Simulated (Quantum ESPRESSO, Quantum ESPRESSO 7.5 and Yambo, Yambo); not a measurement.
# Quasiparticle gap of GaP (P6_3mc) in Yambo

Aim: the G0W0 gap of GaP (P6_3mc) on LDA, step by step.

Program: Quantum ESPRESSO 7.5 and Yambo 5.3.0. Level of theory: LDA and many-body steps on it, plane waves. Results are calculated unless marked as measured.

## (1) The structure

The structure is hexagonal, space group P6_3mc (No. 186). The conventional cell has a = 3.842 Å, b = 3.842 Å, c = 6.333 Å, α = 90.00°, β = 90.00°, γ = 120.00°. Ga has 4 P at 2.36 to 2.37 Å nearest. P has 4 Ga at 2.36 to 2.37 Å nearest. Farther neighbours are not listed.

The cell and positions are those that the Materials Project relaxed with its own functionals (PBE, PBE+U or r2SCAN), kept fixed. This is not the form that GaP usually takes at ambient conditions.

## (2) Ground state

This step: Quantum ESPRESSO 7.5; DFT, LDA, plane waves, norm-conserving pseudopotentials.

The ground-state density comes first.

The input, pw.in:

```
&control
  calculation = 'scf'
  prefix = 'x'
  outdir = 'o'
  pseudo_dir = 'pseudo'
/
&system
  ibrav = 0
  nat = 4
  ntyp = 2
  ecutwfc = 104.0
  nbnd = 32
  force_symmorphic = .true.
/
&electrons
  conv_thr = 1e-10
  electron_maxstep = 80
  mixing_beta = 0.5
/
ATOMIC_SPECIES
  Ga 69.723 Ga.upf
  P 30.974 P.upf
CELL_PARAMETERS angstrom
  3.8417188846 -0.0000000000 0.0000000000
  -1.9208594423 3.3270261483 0.0000000000
  0.0000000000 0.0000000000 6.3329327300
ATOMIC_POSITIONS crystal
  Ga 0.6666666667 0.3333333333 0.5000544900
  Ga 0.3333333333 0.6666666667 0.0000544900
  P 0.6666666667 0.3333333333 0.8739455100
  P 0.3333333333 0.6666666667 0.3739455100
K_POINTS automatic
  6 6 4 0 0 0
```

Started as:

```sh
$ OMP_NUM_THREADS=1 mpirun -n 4 pw.x -nk 4 -in pw.in > pw.out
```

The log of the run:

```text
Program PWSCF v.7.5 starts

     This program is part of the open-source Quantum ESPRESSO suite
     for quantum simulation of materials; please cite
         "P. Giannozzi et al., J. Phys.:Condens. Matter 21 395502 (2009);
         "P. Giannozzi et al., J. Phys.:Condens. Matter 29 465901 (2017);
         "P. Giannozzi et al., J. Chem. Phys. 152 154105 (2020);
     in publications or presentations arising from this work. More details at
     Message from routine setup:
     using ibrav=0 with symmetry is DISCOURAGED, use correct ibrav instead

     G-vector sticks info

     bravais-lattice index     =            0
     lattice parameter (alat)  =       7.2598  a.u.
     unit-cell volume          =     546.2397 (a.u.)^3
     number of atoms/cell      =            4
     number of atomic types    =            2
     number of electrons       =        52.00
     number of Kohn-Sham states=           32
     kinetic-energy cutoff     =     104.0000  Ry
     charge density cutoff     =     416.0000  Ry
     scf convergence threshold =      1.0E-10
     mixing beta               =       0.5000
     number of iterations used =            8  plain     mixing
     Exchange-correlation= SLA  PW   NOGX NOGC
                           (   1   4   0   0   0   0   0)

     celldm(1)=   7.259797  celldm(2)=   0.000000  celldm(3)=   0.000000
     celldm(4)=   0.000000  celldm(5)=   0.000000  celldm(6)=   0.000000

     crystal axes: (cart. coord. in units of alat)
               a(1) = (   1.000000  -0.000000   0.000000 )
               a(2) = (  -0.500000   0.866025   0.000000 )
               a(3) = (   0.000000   0.000000   1.648463 )

     reciprocal axes: (cart. coord. in units 2 pi/alat)
               b(1) = (  1.000000  0.577350 -0.000000 )
               b(2) = (  0.000000  1.154701 -0.000000 )
               b(3) = ( -0.000000 -0.000000  0.606626 )
     Pseudo is Norm-conserving + core correction, Zval = 21.0
     Generated using ONCVPSP code by D. R. Hamann
     Using radial grid of 1858 points,  6 beta functions with:
     Pseudo is Norm-conserving + core correction, Zval =  5.0
     Generated using ONCVPSP code by D. R. Hamann
     Using radial grid of 1298 points,  6 beta functions with:
     Ga               21.00    69.72300     Ga( 1.00)
     P                 5.00    30.97400     P ( 1.00)

      6 Sym. Ops. (no inversion) found

   Cartesian axes

     site n.     atom                  positions (alat units)
         1        Ga     tau(   1) = (   0.5000000   0.2886751   0.8243215  )
         2        Ga     tau(   2) = (  -0.0000000   0.5773503   0.0000898  )
         3        P      tau(   3) = (   0.5000000   0.2886751   1.4406671  )
         4        P      tau(   4) = (  -0.0000000   0.5773503   0.6164355  )

     number of k points=    24
                       cart. coord. in units 2pi/alat
        k(    1) = (   0.0000000   0.0000000   0.0000000), wk =   0.0138889
        k(    2) = (   0.0000000   0.0000000   0.1516564), wk =   0.0277778
        k(    3) = (   0.0000000   0.0000000  -0.3033128), wk =   0.0138889
        k(    4) = (   0.0000000   0.1924501   0.0000000), wk =   0.0833333
        k(    5) = (   0.0000000   0.1924501   0.1516564), wk =   0.0833333
        k(    6) = (   0.0000000   0.1924501  -0.3033128), wk =   0.0833333
        k(    7) = (   0.0000000   0.3849002   0.0000000), wk =   0.0833333
        k(    8) = (   0.0000000   0.3849002   0.1516564), wk =   0.0833333
        k(    9) = (   0.0000000   0.3849002  -0.3033128), wk =   0.0833333
        k(   10) = (   0.0000000  -0.5773503   0.0000000), wk =   0.0416667
     [... 12 further rows ...]
        k(   23) = (   0.0000000  -0.3849002   0.1516564), wk =   0.0833333
        k(   24) = (  -0.1666667  -0.4811252   0.1516564), wk =   0.1666667

     Dense  grid:    78359 G-vectors     FFT dimensions: (  48,  48,  80)

     Initial potential from superposition of free atoms

     starting charge      51.9956, renormalised to      52.0000
     Starting wfcs are   34 randomized atomic wfcs

     per-process dynamical memory:    80.0 Mb

     Self-consistent Calculation

     iteration #  1     ecut=   104.00 Ry     beta= 0.50

     Threshold (ethr) on eigenvalues was too large:
     Diagonalizing with lowered threshold

     total energy              =   -1019.74154368 Ry
     estimated scf accuracy    <       0.14450280 Ry

     iteration #  2     ecut=   104.00 Ry     beta= 0.50

     total energy              =   -1019.76450013 Ry
     estimated scf accuracy    <       0.01457721 Ry

     iteration #  3     ecut=   104.00 Ry     beta= 0.50

     total energy              =   -1019.76493327 Ry
     estimated scf accuracy    <       0.00241588 Ry

     iteration #  4     ecut=   104.00 Ry     beta= 0.50

     total energy              =   -1019.76499401 Ry
     estimated scf accuracy    <       0.00004458 Ry

     iteration #  5     ecut=   104.00 Ry     beta= 0.50

     total energy              =   -1019.76500455 Ry
     estimated scf accuracy    <       0.00000186 Ry

     iteration #  6     ecut=   104.00 Ry     beta= 0.50

     total energy              =   -1019.76500482 Ry
     estimated scf accuracy    <       0.00000010 Ry

     iteration #  7     ecut=   104.00 Ry     beta= 0.50

     total energy              =   -1019.76500485 Ry
     estimated scf accuracy    <       0.00000005 Ry

     iteration #  8     ecut=   104.00 Ry     beta= 0.50

     total energy              =   -1019.76500485 Ry
     estimated scf accuracy    <          8.1E-09 Ry

     iteration #  9     ecut=   104.00 Ry     beta= 0.50

     total energy              =   -1019.76500485 Ry
     estimated scf accuracy    <          3.6E-09 Ry

     iteration # 10     ecut=   104.00 Ry     beta= 0.50

     total energy              =   -1019.76500485 Ry
     estimated scf accuracy    <          1.0E-10 Ry

     iteration # 11     ecut=   104.00 Ry     beta= 0.50

     End of self-consistent calculation

          k = 0.0000 0.0000 0.0000 (  9837 PWs)   bands (ev):

  -134.6183-134.6183 -85.8334 -85.8333 -85.8318 -85.8318 -85.8318 -85.8318
    -6.7910  -6.7131  -6.7077  -6.7077  -6.6936  -6.6936  -6.6247  -6.6247
    -6.6045  -6.6045  -4.5734  -2.5046   1.2273   6.8043   6.8043   7.8717
     8.0594   8.0594   9.2533   9.6723  11.6072  11.6072  11.9827  13.4957

          k = 0.0000 0.0000 0.1517 (  9789 PWs)   bands (ev):

  -134.6183-134.6183 -85.8333 -85.8332 -85.8318 -85.8318 -85.8317 -85.8317
    -6.7799  -6.7253  -6.7060  -6.7060  -6.6961  -6.6961  -6.6211  -6.6211
    -6.6067  -6.6067  -4.3731  -3.0000   2.0932   6.2040   6.9518   6.9518
     7.8252   7.8252   9.4554  10.5803  11.8240  11.8240  12.1729  13.1009

          k = 0.0000 0.0000-0.3033 (  9842 PWs)   bands (ev):

  -134.6183-134.6183 -85.8334 -85.8333 -85.8318 -85.8318 -85.8318 -85.8318
    -6.7532  -6.7532  -6.7016  -6.7016  -6.7016  -6.7016  -6.6137  -6.6137
    -6.6137  -6.6137  -3.8023  -3.8023   3.9739   3.9739   7.3480   7.3480
     7.3480   7.3480  10.0293  10.0293  12.3868  12.3868  12.3868  12.3868

          k = 0.0000 0.1925 0.0000 (  9795 PWs)   bands (ev):

     [... further k-points ...]

     highest occupied, lowest unoccupied level (ev):     8.0594    9.2533

!    total energy              =   -1019.76500485 Ry
     estimated scf accuracy    <          3.3E-11 Ry

     The total energy is the sum of the following terms:
     one-electron contribution =    -928.22994532 Ry
     hartree contribution      =     464.98858456 Ry
     xc contribution           =    -109.23433161 Ry
     ewald contribution        =    -447.28931249 Ry

     convergence has been achieved in  11 iterations

     XML data file, charge density, pseudopotentials, collected wavefunctions

=------------------------------------------------------------------------------=
   JOB DONE.
=------------------------------------------------------------------------------=
```

Wall time 36 s (4 MPI ranks of Arm Neoverse V1, shared host); peak memory 0.54 GiB; 2.4 min of CPU time.

This step gave:

- total energy: -13874.6097 eV
- gap: 1.194 eV
- k of the valence top: 0, 0, 0
- k of the conduction bottom: 0, 0, 0
- least direct gap: 1.194 eV

The gap is direct, at Γ.

## (3) Bands along the symmetry lines

The cheap functional maps the bands first; the places of the edges decide which points the dearer methods must see.

The input, pw.in:

```
&control
  calculation = 'bands'
  prefix = 'x'
  outdir = 'o'
  pseudo_dir = 'pseudo'
/
&system
  ibrav = 0
  nat = 4
  ntyp = 2
  ecutwfc = 104.0
  nbnd = 32
  force_symmorphic = .true.
/
&electrons
  conv_thr = 1e-9
  electron_maxstep = 80
  diago_full_acc = .true.
  diago_thr_init = 5e-6
/
ATOMIC_SPECIES
  Ga 69.723 Ga.upf
  P 30.974 P.upf
CELL_PARAMETERS angstrom
  3.8417188846 -0.0000000000 0.0000000000
  -1.9208594423 3.3270261483 0.0000000000
  0.0000000000 0.0000000000 6.3329327300
ATOMIC_POSITIONS crystal
  Ga 0.6666666667 0.3333333333 0.5000544900
  Ga 0.3333333333 0.6666666667 0.0000544900
  P 0.6666666667 0.3333333333 0.8739455100
  P 0.3333333333 0.6666666667 0.3739455100
K_POINTS crystal
  75
  0.00000000 0.00000000 0.00000000 1
  0.06250000 0.00000000 0.00000000 1
  0.12500000 0.00000000 0.00000000 1
  0.18750000 0.00000000 0.00000000 1
  0.25000000 0.00000000 0.00000000 1
  0.31250000 0.00000000 0.00000000 1
  0.37500000 0.00000000 0.00000000 1
  0.43750000 0.00000000 0.00000000 1
  0.50000000 0.00000000 0.00000000 1
  0.47916667 0.04166667 0.00000000 1
  0.45833333 0.08333333 0.00000000 1
  0.43750000 0.12500000 0.00000000 1
  0.41666666 0.16666666 0.00000000 1
  0.39583333 0.20833333 0.00000000 1
  0.37500000 0.25000000 0.00000000 1
  0.35416666 0.29166666 0.00000000 1
  0.33333333 0.33333333 0.00000000 1
  0.29166666 0.29166666 0.00000000 1
  0.25000000 0.25000000 0.00000000 1
  0.20833333 0.20833333 0.00000000 1
  0.16666666 0.16666666 0.00000000 1
  0.12500000 0.12500000 0.00000000 1
  0.08333333 0.08333333 0.00000000 1
  0.04166667 0.04166667 0.00000000 1
  0.00000000 0.00000000 0.00000000 1
  0.00000000 0.00000000 0.06250000 1
  0.00000000 0.00000000 0.12500000 1
  0.00000000 0.00000000 0.18750000 1
  0.00000000 0.00000000 0.25000000 1
  0.00000000 0.00000000 0.31250000 1
  0.00000000 0.00000000 0.37500000 1
  0.00000000 0.00000000 0.43750000 1
  0.00000000 0.00000000 0.50000000 1
  0.06250000 0.00000000 0.50000000 1
  0.12500000 0.00000000 0.50000000 1
  0.18750000 0.00000000 0.50000000 1
  0.25000000 0.00000000 0.50000000 1
  0.31250000 0.00000000 0.50000000 1
  0.37500000 0.00000000 0.50000000 1
  0.43750000 0.00000000 0.50000000 1
  0.50000000 0.00000000 0.50000000 1
  0.47916667 0.04166667 0.50000000 1
  0.45833333 0.08333333 0.50000000 1
  0.43750000 0.12500000 0.50000000 1
  0.41666666 0.16666666 0.50000000 1
  0.39583333 0.20833333 0.50000000 1
  0.37500000 0.25000000 0.50000000 1
  0.35416666 0.29166666 0.50000000 1
  0.33333333 0.33333333 0.50000000 1
  0.29166666 0.29166666 0.50000000 1
  0.25000000 0.25000000 0.50000000 1
  0.20833333 0.20833333 0.50000000 1
  0.16666666 0.16666666 0.50000000 1
  0.12500000 0.12500000 0.50000000 1
  0.08333333 0.08333333 0.50000000 1
  0.04166667 0.04166667 0.50000000 1
  0.00000000 0.00000000 0.50000000 1
  0.50000000 0.00000000 0.50000000 1
  0.50000000 0.00000000 0.43750000 1
  0.50000000 0.00000000 0.37500000 1
  0.50000000 0.00000000 0.31250000 1
  0.50000000 0.00000000 0.25000000 1
  0.50000000 0.00000000 0.18750000 1
  0.50000000 0.00000000 0.12500000 1
  0.50000000 0.00000000 0.06250000 1
  0.50000000 0.00000000 0.00000000 1
  0.33333333 0.33333333 0.50000000 1
  0.33333333 0.33333333 0.43750000 1
  0.33333333 0.33333333 0.37500000 1
  0.33333333 0.33333333 0.31250000 1
  0.33333333 0.33333333 0.25000000 1
  0.33333333 0.33333333 0.18750000 1
  0.33333333 0.33333333 0.12500000 1
  0.33333333 0.33333333 0.06250000 1
  0.33333333 0.33333333 0.00000000 1
```

The log of the run:

```text
[banner, memory and clock lines left out]
Program PWSCF v.7.5 starts

     Atomic positions and unit cell read from directory:
     o/x.save/

     Message from routine setup:
     using ibrav=0 with symmetry is DISCOURAGED, use correct ibrav instead

     G-vector sticks info

     bravais-lattice index     =            0
     lattice parameter (alat)  =       7.2598  a.u.
     unit-cell volume          =     546.2397 (a.u.)^3
     number of atoms/cell      =            4
     number of atomic types    =            2
     number of electrons       =        52.00
     number of Kohn-Sham states=           32
     kinetic-energy cutoff     =     104.0000  Ry
     charge density cutoff     =     416.0000  Ry
     Exchange-correlation= SLA  PW   NOGX NOGC
                           (   1   4   0   0   0   0   0)

     celldm(1)=   7.259797  celldm(2)=   0.000000  celldm(3)=   0.000000
     celldm(4)=   0.000000  celldm(5)=   0.000000  celldm(6)=   0.000000

     crystal axes: (cart. coord. in units of alat)
               a(1) = (   1.000000  -0.000000   0.000000 )
               a(2) = (  -0.500000   0.866025   0.000000 )
               a(3) = (   0.000000   0.000000   1.648463 )

     reciprocal axes: (cart. coord. in units 2 pi/alat)
               b(1) = (  1.000000  0.577350 -0.000000 )
               b(2) = (  0.000000  1.154701 -0.000000 )
               b(3) = ( -0.000000 -0.000000  0.606626 )
     Pseudo is Norm-conserving + core correction, Zval = 21.0
     Generated using ONCVPSP code by D. R. Hamann
     Using radial grid of 1858 points,  6 beta functions with:
     Pseudo is Norm-conserving + core correction, Zval =  5.0
     Generated using ONCVPSP code by D. R. Hamann
     Using radial grid of 1298 points,  6 beta functions with:
     Ga               21.00    69.72300     Ga( 1.00)
     P                 5.00    30.97400     P ( 1.00)

      6 Sym. Ops. (no inversion) found

   Cartesian axes

     site n.     atom                  positions (alat units)
         1        Ga     tau(   1) = (   0.5000000   0.2886751   0.8243215  )
         2        Ga     tau(   2) = (  -0.0000000   0.5773503   0.0000898  )
         3        P      tau(   3) = (   0.5000000   0.2886751   1.4406671  )
         4        P      tau(   4) = (  -0.0000000   0.5773503   0.6164355  )

     number of k points=    75
                       cart. coord. in units 2pi/alat
        k(    1) = (   0.0000000   0.0000000   0.0000000), wk =   0.0266667
        k(    2) = (   0.0625000   0.0360844   0.0000000), wk =   0.0266667
        k(    3) = (   0.1250000   0.0721688   0.0000000), wk =   0.0266667
[...]
[... 63 further rows ...]
        k(   74) = (   0.3333333   0.5773503   0.0379141), wk =   0.0266667
        k(   75) = (   0.3333333   0.5773503   0.0000000), wk =   0.0266667

     Dense  grid:    78359 G-vectors     FFT dimensions: (  48,  48,  80)

     The potential is recalculated from file :
     o/x.save/charge-density

     Starting wfcs are   34 randomized atomic wfcs

     Band Structure Calculation

     End of band structure calculation

          k = 0.0000 0.0000 0.0000 (  9837 PWs)   bands (ev):

  -134.6184-134.6184 -85.8335 -85.8334 -85.8319 -85.8319 -85.8319 -85.8319
    -6.7911  -6.7132  -6.7078  -6.7078  -6.6936  -6.6936  -6.6247  -6.6247
    -6.6046  -6.6046  -4.5734  -2.5046   1.2273   6.8043   6.8043   7.8717
     8.0594   8.0594   9.2533   9.6723  11.6072  11.6072  11.9827  13.4957

          k = 0.0625 0.0361 0.0000 (  9809 PWs)   bands (ev):

  -134.6184-134.6184 -85.8334 -85.8334 -85.8320 -85.8319 -85.8318 -85.8318
[...]
k = 0.1250 0.0722 0.0000 (  9779 PWs)   bands (ev):

  -134.6184-134.6184 -85.8334 -85.8334 -85.8319 -85.8319 -85.8318 -85.8318
[...]
k = 0.3333 0.5774 0.0379 (  9783 PWs)   bands (ev):

  -134.6184-134.6184 -85.8333 -85.8333 -85.8318 -85.8318 -85.8318 -85.8318
[...]
k = 0.3333 0.5774 0.0000 (  9810 PWs)   bands (ev):

  -134.6184-134.6184 -85.8334 -85.8334 -85.8319 -85.8319 -85.8318 -85.8318
[...]
-6.6216  -6.6035  -1.8398  -1.8398   1.8406   1.8406   3.3123   4.8963
     4.8963   5.1498  10.1241  12.9358  12.9358  14.7261  14.8575  14.8575

     XML data file, pseudopotentials, collected wavefunctions
```

Elapsed: 24 s, on 4 MPI ranks; peak memory 0.39 GiB.

Numbers from this step:

* gap: 1.194 eV
* k of the valence top: 0, 0, 0
* k of the conduction bottom: 0, 0, 0
* least direct gap: 1.194 eV

The gap is 1.194 eV, as in the run before at this level.

Electronic bands along the path, in eV, zero at the top of the highest filled band:

| point | band 23 | band 24 | band 25 | band 26 | band 27 | band 28 | band 29 | band 30 |
| --- | --- | --- | --- | --- | --- | --- | --- | --- |
| Γ | -1.26 | -0.19 | 0.00 | 0.00 | 1.19 | 1.61 | 3.55 | 3.55 |
| halfway | -3.21 | -2.16 | -1.07 | -0.68 | 1.87 | 2.90 | 4.19 | 4.50 |
| M | -4.25 | -2.77 | -2.52 | -1.22 | 1.37 | 2.72 | 3.68 | 4.54 |
| halfway | -4.29 | -3.50 | -2.64 | -2.21 | 2.67 | 3.06 | 4.02 | 5.33 |
| K | -4.75 | -3.16 | -3.16 | -2.91 | 2.06 | 4.88 | 4.88 | 6.67 |
| halfway | -3.69 | -2.88 | -1.31 | -1.22 | 3.14 | 3.17 | 3.90 | 4.10 |
| Γ | -1.26 | -0.19 | 0.00 | 0.00 | 1.19 | 1.61 | 3.55 | 3.55 |
| halfway | -1.11 | -1.11 | -0.23 | -0.23 | 1.40 | 2.52 | 3.76 | 3.76 |
| A | -0.71 | -0.71 | -0.71 | -0.71 | 1.97 | 1.97 | 4.33 | 4.33 |
| halfway | -2.49 | -2.49 | -1.54 | -1.54 | 2.30 | 2.30 | 4.29 | 4.29 |
| L | -2.21 | -2.21 | -2.13 | -2.13 | 1.53 | 1.53 | 2.92 | 2.92 |
| halfway | -3.31 | -3.31 | -1.89 | -1.89 | 2.16 | 2.16 | 3.98 | 3.98 |
| H | -4.02 | -4.02 | -1.76 | -1.76 | 2.34 | 2.34 | 4.67 | 4.67 |
| halfway | -2.42 | -2.42 | -2.22 | -2.22 | 3.06 | 3.06 | 4.26 | 4.26 |
| A | -0.71 | -0.71 | -0.71 | -0.71 | 1.97 | 1.97 | 4.33 | 4.33 |
| jump to L | -2.21 | -2.21 | -2.13 | -2.13 | 1.53 | 1.53 | 2.92 | 2.92 |
| halfway | -3.53 | -2.60 | -2.01 | -1.53 | 1.55 | 1.63 | 3.66 | 4.28 |
| M | -4.25 | -2.77 | -2.52 | -1.22 | 1.37 | 2.72 | 3.68 | 4.54 |
| jump to H | -4.02 | -4.02 | -1.76 | -1.76 | 2.34 | 2.34 | 4.67 | 4.67 |
| halfway | -4.55 | -3.31 | -2.51 | -2.51 | 2.85 | 3.52 | 3.52 | 6.23 |
| K | -4.75 | -3.16 | -3.16 | -2.91 | 2.06 | 4.88 | 4.88 | 6.67 |

(Continued in part 2 of 3.)

[Paths, hosts, dates, memory and timing lines, banners, echoed tables and standing remarks are left out of the program output.]

[Logs are printed without paths, hosts, clocks, repeated set-up lines and the standing remarks that a program may print on its own settings, such as how far it seeks lower states.]

[Runs of the session that timed out or met a known fault of the program may be left out.]

[Hosts, paths, dates, database ids (printed as entryN), source tags and the programs' standing remarks are cut or masked in the printed files.]
